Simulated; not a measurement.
## Where F_Br puts its levels in the gap of CsBr (Pm-3m)

Aim: at which Fermi levels does F_Br in CsBr (Pm-3m) change its charge? The model is a cell of 54 host atoms with 1 Br taken out and 1 F put in.

Calculated with an electronic-structure code; place-levels on PBEsol runs: charge-transition levels and formation energies with image-charge correction and potential alignment at the atomic sites; PAW set soft_1.

### Step 1. Set-up

The cell holds 54 atoms: 27 Cs, 26 Br and 1 F. Cell: a = 12.728 Å, b = 12.728 Å, c = 12.728 Å, α = 90.0°, β = 90.0°, γ = 90.0°. It derives from CsBr (space group Pm-3m). Nearest the centre at fractional (0.500, 0.500, 0.500): F28 at 0.00 Å, Cs53 at 3.67 Å, Cs35 at 3.67 Å, Cs51 at 3.67 Å, Cs47 at 3.67 Å, Cs29 at 3.67 Å, Cs33 at 3.67 Å, Cs45 at 3.67 Å.

Structure file:

```xyz
54
Lattice="12.7279 0.0000 0.0000 0.0000 12.7279 0.0000 0.0000 0.0000 12.7279" Properties=species:S:1:pos:R:3 pbc="T T T"
Cs    0.0000    0.0000    0.0000
Br    2.1213    2.1213    2.1213
Cs    0.0000    0.0000    4.2426
Br    2.1213    2.1213    6.3640
Cs    0.0000    0.0000    8.4853
Br    2.1213    2.1213   10.6066
Cs    0.0000    4.2426    0.0000
Br    2.1213    6.3640    2.1213
Cs    0.0000    4.2426    4.2426
Br    2.1213    6.3640    6.3640
Cs    0.0000    4.2426    8.4853
Br    2.1213    6.3640   10.6066
Cs    0.0000    8.4853    0.0000
Br    2.1213   10.6066    2.1213
Cs    0.0000    8.4853    4.2426
Br    2.1213   10.6066    6.3640
Cs    0.0000    8.4853    8.4853
Br    2.1213   10.6066   10.6066
Cs    4.2426    0.0000    0.0000
Br    6.3640    2.1213    2.1213
Cs    4.2426    0.0000    4.2426
Br    6.3640    2.1213    6.3640
Cs    4.2426    0.0000    8.4853
Br    6.3640    2.1213   10.6066
Cs    4.2426    4.2426    0.0000
Br    6.3640    6.3640    2.1213
Cs    4.2426    4.2426    4.2426
F     6.3640    6.3640    6.3640
Cs    4.2426    4.2426    8.4853
Br    6.3640    6.3640   10.6066
Cs    4.2426    8.4853    0.0000
Br    6.3640   10.6066    2.1213
Cs    4.2426    8.4853    4.2426
Br    6.3640   10.6066    6.3640
Cs    4.2426    8.4853    8.4853
Br    6.3640   10.6066   10.6066
Cs    8.4853    0.0000    0.0000
Br   10.6066    2.1213    2.1213
Cs    8.4853    0.0000    4.2426
Br   10.6066    2.1213    6.3640
Cs    8.4853    0.0000    8.4853
Br   10.6066    2.1213   10.6066
Cs    8.4853    4.2426    0.0000
Br   10.6066    6.3640    2.1213
Cs    8.4853    4.2426    4.2426
Br   10.6066    6.3640    6.3640
Cs    8.4853    4.2426    8.4853
Br   10.6066    6.3640   10.6066
Cs    8.4853    8.4853    0.0000
Br   10.6066   10.6066    2.1213
Cs    8.4853    8.4853    4.2426
Br   10.6066   10.6066    6.3640
Cs    8.4853    8.4853    8.4853
Br   10.6066   10.6066   10.6066
```

Screening for the image-charge correction: ε∞ = 2.98, ε0 = 12.13, from a response run on this crystal (DFPT, PBEsol) at that run's own cell.

The cell's shortest repeat is 12.7 Å.

### Step 2. What was run first

Levels follow from differences of total energies between charge states, each relaxed by itself.

Each atom starts 0.05 Å or so off its site in a random direction: a symmetric start keeps its symmetry, and would miss off-centre moves and Jahn–Teller distortions. Forces are taken at one point at (¼, ¼, ¼). The cell holds 1 electron more than the neutral one, with a uniform background that keeps it neutral on the whole. The electron count is odd, so at least one spin is unpaired; this run locks the moment at 1 μB.

The sampling was tested on the host first: at the k-points planned (1x1x1 shifted 0.25 0.25 0.25) its energy lies 0.000 eV an atom from the dense-mesh value, under the bound of 0.02 eV set for this test; that bounds the host's error, not the defect's.

One of the inputs; charge, spin and start change from state to state.

File qm1_M1.relax/input.yaml:

```yaml
crystal:
  lattice:
    - [4.24264393, 0.0, 0.0]
    - [0.0, 4.24264393, 0.0]
    - [0.0, 0.0, 4.24264393]
  atoms:
    - { symbol: Cs, position: [0.0, 0.0, 0.0] }
    - { symbol: Br, position: [0.5, 0.5, 0.5] }
  supercell: [3, 3, 3]
  defects: [{ substitution: { at: 27, symbol: F } }]
total_charge: -1
basis:
  ecutwfc: 420
  xc_grid: 2
hamiltonian:
  xc: pbesol
  pseudopotentials: { kind: paw, paw: { folder: soft_1 }, xc_functional: pbe }
kpoints:
  mp_grid: { grid: [1, 1, 1], shift: [0.25, 0.25, 0.25] }
magnetization:
  spin_polarized: true
  initial_magnetization: 1
  spin_locking: { lock_magnetization: hard }
scf:
  occupations: { method: fixed }
  max_iter: 100
output:
  forces: true
  charged_corrections: { epsilon: 2.98, static_epsilon: 12.13 }
relax:
  f_tol: 0.02
  max_steps: 80
  random_displacement: { amplitude: 0.05, seed: 8107 }
checkpoint:
  write: "../qm1_M1.relax.run"
  compress: false
  write_wavefunctions: true
  write_every: 100000
```

The run is started by

```console
dft run input.yaml --threads 4 --pin off --max-ram 15073MiB --backend cpu --events-out ev --progress --plain --runs-dir out
```

The relaxed structure is kept and the sampling changed to a 2×2×2 shifted mesh.

The run of this state that the levels use, under PBEsol:

File qm1_M1.point/input.yaml:

```yaml
crystal:
  checkpoint: "../qm1_M1.relax.run"
  host: checkpoint
total_charge: -1
basis:
  ecutwfc: 420
  xc_grid: 2
hamiltonian:
  xc: pbesol
  pseudopotentials: { kind: paw, paw: { folder: soft_1 }, xc_functional: pbe }
kpoints:
  mp_grid: { grid: [2, 2, 2], shift: [0.5, 0.5, 0.5] }
magnetization:
  spin_polarized: true
  initial_magnetization: 1
  spin_locking: { lock_magnetization: hard }
scf:
  occupations: { method: fermi_dirac, width: 0.01 }
  max_iter: 100
output:
  forces: true
  eigenvalues: true
  charged_corrections:
    epsilon: 2.98
    static_epsilon: 12.13
    defect_position: [0.5, 0.5, 0.5]
  eigenstates: { localisation: true }
  populations: true
  efg: {}
  band_densities: [{ bands: [v1, v1] }, { bands: [c1, c1] }]
  write_density: true
  write_potential: true
  volumetric_format: npy
checkpoint:
  read: "../qm1_M1.relax.run"
  write: "../qm1_M1.point.run"
  compress: false
  write_wavefunctions: false
  write_every: 100000
```

Relaxations under PBEsol at one point at (¼, ¼, ¼); times on 4 threads of Arm Neoverse V1, shared host:

```tsv
charge	moment (μB)	occupations	outcome	steps	largest displacement against the far atoms (Å)	time
−1	1	fixed	converged	18	1.51	17 min
0	0	fixed	converged	15	0.95	6.5 min
+1	1	fixed	not converged	2	-	14 min
+1	1	fermi-dirac	converged	18	1.25	22 min
```

Single points under PBEsol at a 2×2×2 shifted mesh; times on 4 threads of Arm Neoverse V1, shared host:

```tsv
charge	moment (μB)	occupations	outcome	time
−1	1	fermi-dirac	converged	8.8 min
0	0	fermi-dirac	converged	3.1 min
+1	1	fermi-dirac	converged	9.1 min
```

Distances (Å) from F28 to the nearest atoms after relaxation with PBEsol:

```tsv
charge	moment (μB)	1.	2.	3.	4.	5.	6.
−1	1	Cs 2.81	Cs 2.83	Cs 2.83	Cs 2.83	Br 3.15	Br 4.49
0	0	Cs 2.84	Cs 3.00	Cs 3.00	Cs 3.02	Br 3.88	Br 3.89
+1	1	Cs 2.92	Cs 2.92	Cs 2.92	Cs 2.93	Br 3.32	Br 4.38
```

### Step 3. Levels against the band edges, PBEsol

A charged cell interacts with its images and the background, and its potential has another zero than the host's. place-levels removes the first by a point-charge model, screened by the static dielectric constant since the ions have relaxed around the charge, and the second by comparing potentials at atoms far from the defect.

The host is a run of the defect-free crystal in the same cutoffs, grids and k-points, so that basis and sampling errors cancel in part in the differences. The host is run in a cell of 2 atoms on a matching mesh. Its band edges are searched through the zone by a band path, so the gap is smaller than, or equal to, that on the mesh. Chemical potentials are energies per atom of Br (solid Br2 (Cmce)) and F (F2 molecule), run with the same functional and cutoff.

File levels.point.yaml:

```yaml
host:
  run: host.point.run
states: [qm1_M1.point.run, q0.point.run, qp1_M1.point.run]
geometry_from:
  qm1_M1.point.run: qm1_M1.relax.run
  q0.point.run: q0.relax.run
  qp1_M1.point.run: qp1_M1.relax_smeared.run
chemical_potentials:
  Br:
    energy: -2736.484622
    dataset: "<sha256 of the dataset>"
  F:
    energy: -797.650638
    dataset: "<sha256 of the dataset>"
epsilon: 2.98
static_epsilon: 12.13
vertical:
  - { from: qm1_M1.point.run, to: qm1_M1.point_neutral.run }
  - { from: qp1_M1.point.run, to: qp1_M1.point_neutral.run }
```

The run is started by

```console
dft place-levels levels.point.yaml -- --threads 4 --pin off --max-ram 15073MiB
```

Numbers of over 12 decimals in the logs are rounded to 6 here.

The log of the run:

```text
[... repeated set-up lines and file paths are left out, and long positions are rounded to six places ...]
(+1/0) 0.000 eV above the valence edge (-0.130 eV without the band-filling correction), 4.446 eV under the conduction edge
(0/-1) 4.551 eV above the valence edge (+4.839 eV without the band-filling correction), in the conduction band
formation energy of charge +1: -1.168 eV with the Fermi level at the valence edge
formation energy of charge 0: -1.168 eV with the Fermi level at the valence edge
formation energy of charge -1: +3.384 eV with the Fermi level at the valence edge
vertical -1 to 0: no energy, since no alignment is typed
  the change from vertical[0].from (qm1_M1.point.run) to vertical[0].to (qm1_M1.point_neutral.run): by its potential at epsilon 2.98 it stands at 0.503 0.503 0.591, with an rms radius of about 3.9 Å (2.3 2.3 2.1 Å across the planes of the cell's vectors); [...]
vertical +1 to 0: no energy, since no alignment is typed
  the change from vertical[1].from (qp1_M1.point.run) to vertical[1].to (qp1_M1.point_neutral.run): by its potential at epsilon 2.98 it stands at 0.812 0.495 0.492, with an rms radius of about 7.6 Å (3.6 4.7 4.8 Å across the planes of the cell's vectors); [...]
  edges by pbesol, gap 4.446 eV; the host is sampled to repeats of 36.00 Å
  the defect's cells are sampled to repeats of 36.00 Å, like sampling
  charge +1: -222866.8000 eV with its correction of +0.016 eV, at epsilon 12.13, aligned at sites: -0.1233 eV, mean over 27 atomic sites at or beyond 6.36 Å from the defect at [0.5000, 0.5000, 0.5000], with +0.000000 for the charge's moments and without [...]
  states[2] (qp1_M1.point.run): levels filled in part (TS 0.017 eV): its energy is of no whole electron's
  charge 0: +0.000 eV for its dipole among its images, +0.026 omitted
  charge -1: -222855.5358 eV with its correction of +0.213 eV, at epsilon 12.13, aligned at sites: -0.0806 eV, mean over 27 atomic sites at or beyond 6.36 Å from the defect at [0.5000, 0.5000, 0.5000], with +0.000000 for the charge's moments and without [...]
  of states[2] (qp1_M1.point.run): how wide its charge is, is not read beside other atoms or cores, and a band state would take no correction. [...]
  of states[0] (qm1_M1.point.run): it parts from the run at its places by a charge that spreads by about 2.3 Å along one vector (2.2 Å or more is wide), by its potential at epsilon 2.98, taken for that of held ions (one typed too small widens it), where the [...]
  of vertical[0].from (qm1_M1.point.run): its displacements don't fall off away from the defect: farther atoms stand 0.017 Å off the host's places. [...]
  of vertical[0].to (qm1_M1.point_neutral.run): its displacements don't fall off away from the defect: farther atoms stand 0.017 Å off the host's places. [...]
  vertical[1].from (qp1_M1.point.run): levels filled in part (TS 0.017 eV): its energy is of no whole electron's
  of vertical[1].from (qp1_M1.point.run): it parts from the run at its places by a charge that spreads by about 4.8 Å along one vector (2.2 Å or more is wide), by its potential at epsilon 2.98, taken for that of held ions (one typed too small widens it), [...]
```

Elapsed: 0.37 s, on 4 threads of Arm Neoverse V1, shared host.

Under PBEsol the gap is 4.45 eV, (+1/0) 0.00 (with band filling), (0/−1) 4.55 (outside the gap) (with band filling) eV.

Levels between the charges placed, in eV above the valence top:

```tsv
	gap (eV)	(+1/0)	(0/−1)
PBEsol	4.45	0.00	4.55
```

Corrections by state:

```tsv
charge	moment (μB)	image terms and alignment (eV)	band filling (eV)	ε used	over the lowest of its charge, as the program ranks them, band filling apart (eV)
+1	1.0	0.016	-0.130	12.13	0.000
0	0.0	0.000	-	-	0.000
−1	1.0	0.213	-0.287	12.13	0.000
```

The charged structures listed were also run neutral, and place-levels reads from each pair, by the potential or the spins, how wide the charge is by which they differ; that can be the carrier of either run.

```tsv
charge	rms radius (Å)	spread where it is widest against the cell (Å)	wide from (Å)	reading
+1	7.6	4.76	2.20	wide
−1	3.9	2.30	2.20	wide
```

The neutral runs of these pairs need not share the spin of the lowest neutral state, and very wide values only mean spread over the cell.

From the program's caveats on the states, each cut to its opening words:

- charge +1 (1 μB): how wide its charge is, is not read beside other atoms or cores, and a band state would take no correction
- charge +1 (1 μB): a band-filling correction moves a carrier to the host's band edge, which changes its energy by -0.130 eV
- charge −1 (1 μB): it parts from the run at its places by a charge that spreads by about 2.3 Å along one vector (2.2 Å or more is wide), by its potential at epsilon 2.98, taken [...]
- charge −1 (1 μB): a band-filling correction moves a carrier to the host's band edge, which changes its energy by -0.287 eV
- charge −1 (1 μB): its displacements don't fall off away from the defect: farther atoms stand 0.017 Å off the host's places

The host's formation energy from the elements is -1.782 eV per atom; it sets how far the chemical potentials can move.

Formation energies (eV), Br-rich (Δμ(Br) = 0.00 eV, Δμ(Cs) = -3.56 eV, Δμ(F) = 0.00 eV):

```tsv
charge	Fermi level at the valence top	at the conduction bottom
+1	-1.17	3.28
0	-1.17	-1.17
−1	3.38	-1.06
```

Formation energies (eV), Cs-rich (Δμ(Cs) = 0.00 eV, Δμ(Br) = -3.56 eV, Δμ(F) = 0.00 eV):

```tsv
charge	Fermi level at the valence top	at the conduction bottom
+1	-4.73	-0.29
0	-4.73	-4.73
−1	-0.18	-4.63
```

### Step 4. Levels against the band edges, r2SCAN

r2SCAN on the same structure is run to see how far the result rests on the functional, though not on the errors that semilocal functionals share; the sampling changes too, to one point at (¼, ¼, ¼), so differences hold both changes.

File qm1_M1.r2scan/input.yaml:

```yaml
crystal:
  checkpoint: "../qm1_M1.relax.run"
  host: checkpoint
total_charge: -1
basis:
  ecutwfc: 500
  xc_grid: 2
hamiltonian:
  xc: r2scan
  pseudopotentials: { kind: paw, paw: { folder: soft_1 } }
kpoints:
  mp_grid: { grid: [1, 1, 1], shift: [0.25, 0.25, 0.25] }
magnetization:
  spin_polarized: true
  initial_magnetization: 1
  spin_locking: { lock_magnetization: hard }
scf:
  occupations: { method: fermi_dirac, width: 0.01 }
  max_iter: 100
output:
  forces: true
  eigenvalues: true
  charged_corrections:
    epsilon: 2.98
    static_epsilon: 12.13
    defect_position: [0.5, 0.5, 0.5]
checkpoint:
  write: "../qm1_M1.r2scan.run"
  compress: false
  write_wavefunctions: false
  write_every: 100000
```

Elapsed: 4.2 min, on 4 threads; peak memory 7.2 GiB.

File levels.r2scan.yaml:

```yaml
host:
  run: host.r2scan.run
states: [qm1_M1.r2scan.run, q0.r2scan.run, qp1_M1.r2scan.run]
geometry_from:
  qm1_M1.r2scan.run: qm1_M1.relax.run
  q0.r2scan.run: q0.relax.run
  qp1_M1.r2scan.run: qp1_M1.relax_smeared.run
chemical_potentials:
  Br:
    energy: -2792.869391
    dataset: "<sha256 of the dataset>"
  F:
    energy: -806.862156
    dataset: "<sha256 of the dataset>"
```

The run is started by

```console
dft place-levels levels.r2scan.yaml -- --threads 4 --pin off --max-ram 15073MiB
```

The log of the run:

```text
[...]
formation energy of charge +1: -1.019 eV with the Fermi level at the valence edge
formation energy of charge 0: -1.019 eV with the Fermi level at the valence edge
formation energy of charge -1: +4.424 eV with the Fermi level at the valence edge
  edges by r2scan, gap 5.365 eV; the host is sampled to repeats of 18.00 Å
[... the lines on each state left out ...]
```

Elapsed: 0.2 s, on 4 threads.

Under r2SCAN the gap is 5.36 eV, (+1/0) 0.00 (with band filling), (0/−1) 5.44 (outside the gap) (with band filling) eV; the stage before (PBEsol, at other k-points) gave a gap of 4.45 eV and levels within 0.89 eV of these.

### Step 5. The ladder

Levels between neighbouring charges, in eV above each run's own valence top:

```tsv
	gap (eV)	(+1/0)	(0/−1)	CPU time a state at this stage (restarts are quicker than cold starts)
PBEsol, 2×2×2 shifted mesh	4.45	0.00	4.55	26 min
r2SCAN on PBEsol structures, (¼, ¼, ¼)	5.36	0.00	5.44	16 min
```

### Step 6. Outcome

| Item | Value |
| --- | --- |
| gap of the host | 4.45 eV (PBEsol) |
| level (plus 1/0) | 0.00 eV above the valence top (-0.13 eV above the valence top without the band-filling term) |
| level (0/minus 1) | 4.55 eV above the valence top, past the conduction bottom (4.84 eV above the valence top without the band-filling term) |
| lowest of the charges placed, just above the valence top (0.02 eV) | 0 |
| lowest of the charges placed, just below the conduction bottom (0.02 eV) | 0 |
| lowest formation energy at mid-gap of the charges run, Br-rich | -1.17 eV |
| lowest formation energy at mid-gap of the charges run, Cs-rich | -4.73 eV |
| standing of these levels | doubtful, see below |

Of the charges placed (−1, 0 and +1), 0 is the lowest from 0.02 eV above the valence top to 0.02 eV below the conduction bottom, a gap of 4.45 eV. A neutral run at a charged structure lies 0.02 eV below the neutral state placed. Unless it holds a band carrier, charge 0 isn't at its lowest here, and with that energy the steps would read (+1/0) -0.02 eV and (0/−1) 4.57 eV, which can change which charges are lowest. States placed: +1 at 1 μB; 0 at 0 μB; −1 at 1 μB. Other spin states or structures, where not listed, weren't placed. The program finds carriers beyond a band edge of the host and adds a band-filling term at charge −1 (-0.29 eV) and +1 (-0.13 eV); steps to such a charge show no bound level, and a defect level inside a band would be read the same way. At charge −1, 0 and +1 the atom put in ends up to 1.5 Å from its starting place, so the name tells the start alone and the levels can join different sites. F is taken at its element; compounds, which aren't counted here, bound the chemical potentials and would shift these formation energies. The lowest formation energy (Br-rich and Cs-rich) is negative across the gap, so the defect would form by itself: these chemical potentials lie beyond what competing compounds allow, or the host is unstable against it. What this leaves open: PBEsol makes the gap too small and tends to spread out bound carriers; where a gas molecule sets a chemical potential or the host's formation energy, its binding is uncorrected; spin–orbit coupling, which can matter with heavy atoms, is left out.

[Logs are printed without paths, hosts, clocks, repeated set-up lines and the standing remarks that a program may print on its own settings, such as how far it seeks lower states.]

[Hosts, paths, dates, database ids (printed as entryN), source tags and the programs' standing remarks are cut or masked in the printed files.]

[Where a table of states has a column of steps, it counts the stored structures, which are thinned; the runs took as many ionic steps or more.]

[A defect's name tells the site on which it was built; relaxed atoms can leave that site.]

[For some hosts the program warned that the k-mesh of the response run may be too coarse for force constants and the static dielectric constant; such warnings are not shown here.]
